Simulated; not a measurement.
# SiC (Moissanite 3C, F-43m): top mode with the field, highest of q along x, y and z against volume, fitted and tested on a withheld row

System: SiC (Moissanite 3C, F-43m), 1 C and 1 Si in the cell. From the study “SiC (Moissanite 3C, F-43m): zone-centre modes under pressure”.

Method: DFT PBE, scalar-relativistic, plane waves, PAW; PAW set soft_1. Settings shared by all rows: cutoff 420 eV. These are harmonic frequencies at zero temperature: anharmonic shifts, linewidths and thermal expansion are left out. Only the zone centre was solved, so an instability at another wavevector cannot show here.

Each row is one cell with its response, relaxed at fixed volume as far as symmetry leaves anything free; energies are extrapolated to zero smearing, and E0 is that at rest; shape and atoms are relaxed in each cell where symmetry leaves them free.

Computed values, one withheld:

```csv
volume (Å³/atom),"top mode with the field, highest of q along x, y and z (cm⁻¹)"
9.4513,1055.8
9.6613,1031.8
9.8713,?
10.081,986.2
10.291,964.7
10.396,954.2
10.501,943.9
10.711,923.8
10.921,904.4
11.131,885.7
```

Q: What top mode with the field, highest of q along x, y and z should the row at volume = 9.8713 Å³/atom hold? Fit a suitable law to the other rows.

**Law.** A mode with a constant Grüneisen parameter γ obeys ln ω = const − γ ln V, a straight line in u = ln(V/10.396). In symbols, ln ω = c0 + c1 u, with top mode with the field, highest of q along x, y and z in cm⁻¹.

**Fit.** Least squares on 9 rows: the means are -0.00577822 for u and 6.86667 for ln ω; the sums about the means are Sxx = 0.0232831 and Sxy = -0.0250055. So c1 = Sxy/Sxx = -1.074 and c0 = 6.86667 − c1 × (-0.00577822) = 6.86046.

```csv
volume (Å³/atom),u,ln ω,computed,fit,computed − fit
9.4513,-0.095269,6.9621,1055.8,1056.57,-0.77
9.6613,-0.073293,6.9391,1031.8,1031.92,-0.12
10.081,-0.030769,6.8939,986.2,985.85,0.35
10.291,-0.010151,6.8718,964.7,964.26,0.44
10.396,0,6.8609,954.2,953.81,0.39
10.501,0.010049,6.8500,943.9,943.57,0.33
10.711,0.02985,6.8285,923.8,923.71,0.09
10.921,0.049266,6.8073,904.4,904.65,-0.25
11.131,0.068313,6.7864,885.7,886.33,-0.63
```

The slope gives γ = −c1 = 1.07: the frequency falls as the cell expands.

**Prediction.** At volume = 9.8713 Å³/atom, u = -0.05179, the fit gives ln ω = 6.9161, so the law predicts 1008.36 cm⁻¹. The computed value is 1008.6 cm⁻¹, 0.24 above the prediction (under 0.1 % of it). The row lies between fitted rows, so this is an interpolation.

Wall times in the study that this comes from, which may hold more runs than are used here (PBE, SiC, 2 atoms, cutoff 420 eV), all on 4 threads of Intel Xeon at 2.60GHz (Ice Lake), shared host:

| run | k-mesh | runs | wall time |
| --- | --- | --- | --- |
| cell relaxation | 10×10×10 | 1 | 2.1 s |
| cell relaxation | 12×12×12 | 1 | 0.91 s |
| DFPT phonons and Raman tensors | 12×12×12 | 1 | 29 s |
| SCF | 12×12×12 | 9 | 0.45 to 0.53 s each |
| DFPT phonons | 12×12×12 | 9 | 8 to 9.3 s each |

[Logs are printed without paths, hosts, clocks, repeated set-up lines and the standing remarks that a program may print on its own settings, such as how far it seeks lower states.]

[Hosts, paths, dates, database ids (printed as entryN), source tags and the programs' standing remarks are cut or masked in the printed files.]
